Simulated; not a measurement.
## Cost against accuracy in the optics of MgS (model structure)

Settings are changed, step by step, from a base run on MgS (model structure). The structure is a model built here, which may or may not match a known phase.

Calculated with an electronic-structure code; DFT, PBE, plane-wave PAW, default files, scalar-relativistic, independent-particle optical response without local fields.

### 1. The structure

The cell holds 4 atoms: 2 S and 2 Mg. Its edges and angles: a = 3.835 Å, b = 3.835 Å, c = 28.785 Å, α = 90.0°, β = 90.0°, γ = 90.0°. All Co replaced by Mg in a single layer of CoS. Vacuum lies along c. The height across the vacuum is the one that the program set for its solve, not the one typed.

### 2. Relaxation

The structure was built or cut out here, so it is relaxed before any spectrum is computed.

This step: DFT, PBE, plane-wave PAW, default files, scalar-relativistic, relaxation.

input.yaml

```yaml
crystal:
  lattice:
    - [3.83513095, 0.0, 0.0]
    - [0.0, 3.83513095, 0.0]
    - [0.0, 0.0, 18.35510495]
  atoms:
    - { symbol: S, position: [0.0, 0.0, 0.56790321] }
    - { symbol: S, position: [0.5, 0.5, 0.43209679] }
    - { symbol: Mg, position: [0.5, 0.0, 0.5] }
    - { symbol: Mg, position: [0.0, 0.5, 0.5] }
  periodic: [true, true, false]
kpoints:
  mp_grid: { grid: [7, 7, 1] }
scf:
  occupations: { method: fermi_dirac, width: 0.05 }
hamiltonian:
  xc: pbe
  pseudopotentials: { kind: paw }
output:
  forces: true
  stress: true
relax:
  f_tol: 0.02
  max_steps: 50
  cell: {}
```

Started as:

```console
dft run input.yaml --threads 4 --pin off --max-ram 8192MiB --backend cpu --events-out ev --progress --plain --runs-dir out
```

Numbers of over 12 decimals in the logs are rounded to 6 here.

Output:

```text
[...]
F+E_penalty+E_count = -5656.70380786 eV   max|allowed force component| = 1.084e-3 eV/Å   (the final SCF, on the basis selected at the relaxed cell)
  cell:  # Å, volume = 565.6868 Å³
    - [4.433036, 0, 0.0]
    - [0, 4.433036, 0.0]
    - [0.0, 0.0, 28.785482]
  atoms:
    - { symbol: S, position: [0, 0, 0.357519] }
    - { symbol: S, position: [0.5, 0.5, 0.280132] }
    - { symbol: Mg, position: [0.5, 0, 0.318826] }
    - { symbol: Mg, position: [0, 0.5, 0.318826] }
[key lines of the parts left out:]
SCF converged after 5 iterations
Free energy (F): -5656.703808 eV
Fermi energy:    -4.816519 eV
P = ½ c Tr σ = 0.0210 N/m
```

Wall time 20 s (4 threads of Intel Xeon Platinum 8488C (Sapphire Rapids), shared host); peak memory 0.78 GiB.

With the open boundary the program solves in a cell lengthened to 28.8 Å along the normal; volumes below are of that cell.

Step by step:

| step | energy less that of the first step (eV) | largest force component (eV/Å) | volume (Å³) |
| --- | --- | --- | --- |
| 1 | 0.0000 | 2.2637 | 423.38 |
| 2 | -0.9556 | 0.9234 | 465.65 |
| 3 | -1.3756 | 0.2260 | 509.95 |
| 4 | -1.4955 | 0.1340 | 557.47 |
| 5 | -1.4995 | 0.0309 | 562.24 |
| 6 | -1.4996 | 0.0018 | 562.21 |
| 7* | -1.5114 | 0.0015 | 562.21 |
| 8 | -1.5120 | 0.0011 | 565.69 |
| 9* | -1.5120 | 0.0011 | 565.69 |

Relaxation steps marked * repeat the geometry before them on a plane-wave basis chosen anew for their cell, so energy and pressure can jump there.

Forces are held to the 16 operations that the run works with; a distortion that breaks them can't arise in this run.

| cell as run | before | after | change |
| --- | --- | --- | --- |
| a (Å) | 3.835 | 4.433 | +15.6 % |
| b (Å) | 3.835 | 4.433 | +15.6 % |

The atoms that moved most (Å, along periodic axes as changes of fractional coordinates times the final cell, across vacuum about the mean position):

| atom | dx | dy | dz | length |
| --- | --- | --- | --- | --- |
| S1 | 0.000 | 0.000 | -0.133 | 0.133 |
| S2 | 0.000 | 0.000 | 0.133 | 0.133 |

The relaxed structure:

```cif
data_structure
_symmetry_space_group_name_H-M 'P 1'
_symmetry_Int_Tables_number 1
_cell_length_a 4.4330
_cell_length_b 4.4330
_cell_length_c 28.7855
_cell_angle_alpha 90.000
_cell_angle_beta 90.000
_cell_angle_gamma 90.000
_cell_volume 565.69
loop_
_atom_site_label
_atom_site_type_symbol
_atom_site_fract_x
_atom_site_fract_y
_atom_site_fract_z
_atom_site_occupancy
S1 S 0.00000 0.00000 0.35752 1
S2 S 0.50000 0.50000 0.28013 1
Mg3 Mg 0.50000 0.00000 0.31883 1
Mg4 Mg 0.00000 0.50000 0.31883 1
```

The relaxation ends with a largest force component of 0.0011 eV/Å.

### 3. Spectrum

The spectrum is a sum over vertical transitions between filled and empty bands at the fixed density, so many empty bands are needed.

This step: DFT, PBE, plane-wave PAW, default files, scalar-relativistic, independent-particle optical response without local fields.

input.yaml

```yaml
crystal:
  lattice:
    - [4.4330362586, 0.0, 0.0]
    - [0.0, 4.4330362586, 0.0]
    - [0.0, 0.0, 17.23]
  atoms:
    - { symbol: S, position: [0.0, 0.0, 0.564644076] }
    - { symbol: S, position: [0.5, 0.5, 0.435355924] }
    - { symbol: Mg, position: [0.5, 0.0, 0.5] }
    - { symbol: Mg, position: [0.0, 0.5, 0.5] }
kpoints:
  mp_grid: { grid: [6, 6, 1] }
scf:
  occupations: { method: fixed }
hamiltonian:
  xc: pbe
  pseudopotentials: { kind: paw }
output:
  optics:
    e_range: [0, 10]
    de: 0.05
    sigma: 0.15
    nscf_kmesh: { grid: [12, 12, 1] }
    bands: { spectra_wanted_up_to: 10 }
```

Output:

```text
[...]
Crystal: 4 atoms, lattice volume = 338.601 Å³
Basis set: ecut = 420 eV, 6665 PW (Γ)
Bands: 20, of which v1, the nominal top of the filled ones, is band 16 counted from 1 (15 counted from 0)
[...]
k-points: 10 of 36
[...]
SCF 1 converged in 8 iterations: F = -5656.703800 eV  dr2 = 5.85e-12
[...]
SCF converged after 8 iterations
Free energy (F): -5656.703800 eV
[...]
Fermi energy:    -4.122849 eV
[...]
(head of the table of spectra)
# eps_inf(xx yy zz) = 1.997342 1.997342 1.779372
# eps_inf_bands = all
# eps_inf_summed_bands(xx yy zz) = 1.979257 1.979257 1.757883
# eps_inf_completed(xx yy zz) = 1.997342 1.997342 1.779372
# k_sum = mesh_cells
# eps2_relative_error = 0.0007
# eps_inf_relative_error = 0.0041
# f_sum_n_eff(xx yy zz) = 13.464081 13.464081 13.071868 of n_electrons = 32.000000
# f_sum_n_eff_momentum_only(xx yy zz) = 16.140433 16.140433 15.714115
# n_bands = 45
# n_bands_set_by = photon_energy
# valid_up_to_ev = 13.479399
# evaluated_top_ev = 90.650000
# all_electron_strengths = true
# band_completion = completed
# lanczos_steps = 11
# wanted_up_to_ev = 10.000000
# change_inside_cells = 0.0015 (estimated)
```

Elapsed: 23 s, on 4 threads; peak memory 1 GiB; 85 s of CPU time.

This step gave:

```
static polarisability along x                         : 1.367 Å
onset (0.5 % absorbance, or the direct gap if higher) : 4.225 eV
strongest absorbance peak                             : 7.661 eV
peak absorbance                                       : 15.41 %
least direct gap on the mesh                          : 4.225 eV
bands summed                                          : 45
spectra valid up to                                   : 13.48 eV
program's estimate of the k-sum error in Im epsilon   : 0.07 %
electrons in the f-sum                                : 13.46
```

The absorbance of the free sheet, E ∥ x or y has structure finer than the step of the table below, so its rows give means over 0.5 eV, whole bins alone (the curve runs from 0 to 10 eV). Peaks (eV: height): 6.40: 15.2, 7.10: 13.7, 7.65: 15.4.

Absorbance of the free sheet, E ∥ x or y against photon energy; means over each step:

photon energy (eV), absorbance of the free sheet, E ∥ x or y (%) and a bar:
```
      3.5        0.0 
      4.0        0.3 #
      4.5        2.4 #####
      5.0        4.6 ##########
      5.5        7.1 ###############
      6.0       13.8 ##############################
      6.5       13.8 ##############################
      7.0       12.5 ###########################
      7.5       12.7 ############################
      8.0       12.6 ###########################
      8.5       10.8 ########################
      9.0        6.1 #############
      9.5        3.4 #######
```

### 4. Cutoff, 300 eV

Against step 3, at the same geometry, the cutoff changes.

A check of the basis size.

input.yaml: that of step 3 with these lines changed.

```diff
@@ -17,2 +17,4 @@
   pseudopotentials: { kind: paw }
+basis:
+  ecutwfc: 300
 output:
```

A lower cutoff is cheaper; the question is how far the property drifts.

Output:

```text
Warning: basis.ecutwfc = 300 eV is below the records' recommended 420 eV, and the density's cutoff is lower with it unless basis.ecutrho_ratio is high enough to keep the records' density cutoff: compare with a run at a higher cutoff
[...]
Crystal: 4 atoms, lattice volume = 338.601 Å³
Basis set: ecut = 300 eV, 3985 PW (Γ)
Bands: 20, of which v1, the nominal top of the filled ones, is band 16 counted from 1 (15 counted from 0)
[...]
k-points: 10 of 36
[...]
SCF 1 converged in 9 iterations: F = -5656.643448 eV  dr2 = 4.77e-13
[...]
SCF converged after 9 iterations
Free energy (F): -5656.643448 eV
[...]
Fermi energy:    -4.123727 eV
[...]
(head of the table of spectra)
# eps_inf(xx yy zz) = 1.996753 1.996753 1.778737
# eps_inf_bands = all
# eps_inf_summed_bands(xx yy zz) = 1.978627 1.978627 1.757168
# eps_inf_completed(xx yy zz) = 1.996753 1.996753 1.778737
# k_sum = mesh_cells
# eps2_relative_error = 0.0007
# eps_inf_relative_error = 0.0041
# f_sum_n_eff(xx yy zz) = 13.471944 13.471944 13.070248 of n_electrons = 32.000000
# f_sum_n_eff_momentum_only(xx yy zz) = 16.108322 16.108322 15.679397
# n_bands = 45
# n_bands_set_by = photon_energy
# valid_up_to_ev = 13.472719
# evaluated_top_ev = 90.650000
# all_electron_strengths = true
# band_completion = completed
# lanczos_steps = 9
# wanted_up_to_ev = 10.000000
# change_inside_cells = 0.0015 (estimated)
```

Wall time 15 s (4 threads); peak memory 0.85 GiB; 56 s of CPU time.

Numbers from this step:

- onset (0.5 % absorbance, or the direct gap if higher): 4.227 eV
- strongest absorbance peak: 7.662 eV
- peak absorbance: 15.40 %
- least direct gap on the mesh: 4.227 eV
- spectra valid up to: 13.47 eV
- electrons in the f-sum: 13.47

The absorbance of the free sheet has structure finer than the step of the table below, so its rows give means over 0.25 eV, whole bins alone (the curve runs from 0 to 10 eV). Peaks (eV: height): base run 6.400: 15.2, 7.100: 13.7, 7.650: 15.4; cutoff, 300 eV 6.400: 15.2, 7.100: 13.8, 7.650: 15.4.

The runs together. The absorbance of the free sheet by photon energy; means over each step:

| photon energy (eV) | base run (%) | cutoff, 300 eV (%) |
| --- | --- | --- |
| 3.75 | 2.3e-4 | 2.2e-4 |
| 4.00 | 0.115 | 0.112 |
| 4.25 | 1.50 | 1.49 |
| 4.50 | 2.50 | 2.50 |
| 4.75 | 2.77 | 2.76 |
| 5.00 | 4.75 | 4.72 |
| 5.25 | 6.31 | 6.32 |
| 5.50 | 6.71 | 6.71 |
| 5.75 | 10.2 | 10.1 |
| 6.00 | 14.0 | 14.0 |
| 6.25 | 15.0 | 14.9 |
| 6.50 | 14.3 | 14.4 |
| 6.75 | 11.4 | 11.4 |
| 7.00 | 13.0 | 12.9 |
| 7.25 | 12.0 | 12.0 |
| 7.50 | 12.4 | 12.4 |
| 7.75 | 14.4 | 14.4 |
| 8.00 | 12.5 | 12.5 |
| 8.25 | 11.6 | 11.7 |
| 8.50 | 11.4 | 11.5 |
| 8.75 | 8.05 | 8.10 |
| 9.00 | 6.01 | 6.04 |
| 9.25 | 4.95 | 5.01 |
| 9.50 | 3.33 | 3.30 |
| 9.75 | 2.54 | 2.52 |

The static polarisability stays at 1.37 Å, the least direct gap stays at 4.23 eV, the onset stays at 4.23 eV and the strongest peak stays at 7.66 eV, in 69 % of the base run's time.

### 5. Uniaxial strain, x +6.0 %

Deforming the cell changes overlaps and with them gaps and oscillator strengths.

input.yaml, the sections that differ from step 4:

```yaml
crystal:
  lattice:
    - [4.6990184341, 0.0, 0.0]
    - [0.0, 4.4330362586, 0.0]
    - [0.0, 0.0, 17.23]
  atoms:
    - { symbol: S, position: [0.0, 0.0, 0.564644076] }
    - { symbol: S, position: [0.5, 0.5, 0.435355924] }
    - { symbol: Mg, position: [0.5, 0.0, 0.5] }
    - { symbol: Mg, position: [0.0, 0.5, 0.5] }
output:
  optics:
    e_range: [0, 10]
    de: 0.05
    sigma: 0.15
    nscf_kmesh: { grid: [10, 12, 1] }
    bands: { spectra_wanted_up_to: 10 }
# kpoints, scf, hamiltonian: as in step 4
# basis: removed
```

Output:

```text
[...]
Crystal: 4 atoms, lattice volume = 358.917 Å³
Basis set: ecut = 420 eV, 7009 PW (Γ)
Bands: 20, of which v1, the nominal top of the filled ones, is band 16 counted from 1 (15 counted from 0)
[...]
k-points: 16 of 36
[...]
SCF 1 converged in 9 iterations: F = -5656.597506 eV  dr2 = 2.92e-12
[...]
SCF converged after 9 iterations
Free energy (F): -5656.597506 eV
[...]
Fermi energy:    -4.153459 eV
[...]
(head of the table of spectra)
# eps_inf(xx yy zz) = 2.041921 1.990430 1.773259
# eps_inf_bands = all
# eps_inf_summed_bands(xx yy zz) = 2.024145 1.972549 1.751553
# eps_inf_completed(xx yy zz) = 2.041921 1.990430 1.773259
# k_sum = mesh_cells
# eps2_relative_error = 0.0006
# eps_inf_relative_error = 0.0042
# f_sum_n_eff(xx yy zz) = 13.417865 13.442160 12.995221 of n_electrons = 32.000000
# f_sum_n_eff_momentum_only(xx yy zz) = 15.990333 16.042024 15.532780
# n_bands = 46
# n_bands_set_by = photon_energy
# valid_up_to_ev = 13.360919
# evaluated_top_ev = 90.650000
# all_electron_strengths = true
# band_completion = completed
# lanczos_steps = 11
# wanted_up_to_ev = 10.000000
# change_inside_cells = 0.0017 (estimated)
```

Run time: 32 s. Hardware: 4 threads; peak memory 1.3 GiB; 2 min of CPU time.

Numbers from this step:

- static polarisability along x: 1.429 Å
- onset (0.5 % absorbance, or the direct gap if higher): 3.914 eV
- strongest absorbance peak: 6.142 eV
- peak absorbance: 15.35 %
- least direct gap on the mesh: 3.914 eV
- bands summed: 46
- spectra valid up to: 13.36 eV
- program's estimate of the k-sum error in Im epsilon: 0.06 %
- electrons in the f-sum: 13.42

The atoms keep their fractional positions in the strained cell; they aren't relaxed.

The static polarisability goes from 1.37 to 1.43 Å, the least direct gap goes from 4.23 to 3.91 eV, the onset goes from 4.23 to 3.91 eV and the strongest peak, at 7.66 eV before, now lies at 6.14 eV, at 1.4 times the base run's time.

### 6. Runs side by side

Times are for 4 threads of Intel Xeon Platinum 8488C (Sapphire Rapids), shared host. Results by setting:

| no. | run | strongest absorbance peak (eV) | static polarisability along x (Å) | onset (0.5 % absorbance, or the direct gap if higher) (eV) | time | memory (GiB) |
| --- | --- | --- | --- | --- | --- | --- |
| 1 | spectrum | 7.661 | 1.367 | 4.225 | 23 s | 1.0 |
| 2 | cutoff, 300 eV | 7.662 | 1.367 | 4.227 | 15 s | 0.85 |
| 3 | uniaxial strain, x +6.0 % | 6.142 | 1.429 | 3.914 | 32 s | 1.3 |

### 7. What came out

- static polarisability along x: 1.37 Å
- onset (0.5 % absorbance, or the direct gap if higher): 4.23 eV
- strongest absorbance peak: 7.66 eV
- peak absorbance: 15.4 %

What this shows: The static polarisability moves most in “uniaxial strain, x +6.0 %” (+4 %). It changes by under 1 % in “cutoff, 300 eV”. Lines 0.15 eV wide carry a tail of absorption under the direct gap, past the threshold already at 4.13 eV. Excitons and phonon-assisted transitions are missing, and so are local fields; PBE gaps are as a rule too small, which pulls the onset down and the polarisability up. In the base run ε includes the program's bounded estimate of what the bands above those summed add. In the base run the cell is 17.2 Å high, and the in-plane polarisability is (ε − 1) times that height over 4π; a run in another cell uses its own height.

[Logs are printed without paths, hosts, clocks, repeated set-up lines and the standing remarks that a program may print on its own settings, such as how far it seeks lower states.]

[Hosts, paths, dates, database ids (printed as entryN), source tags and the programs' standing remarks are cut or masked in the printed files.]
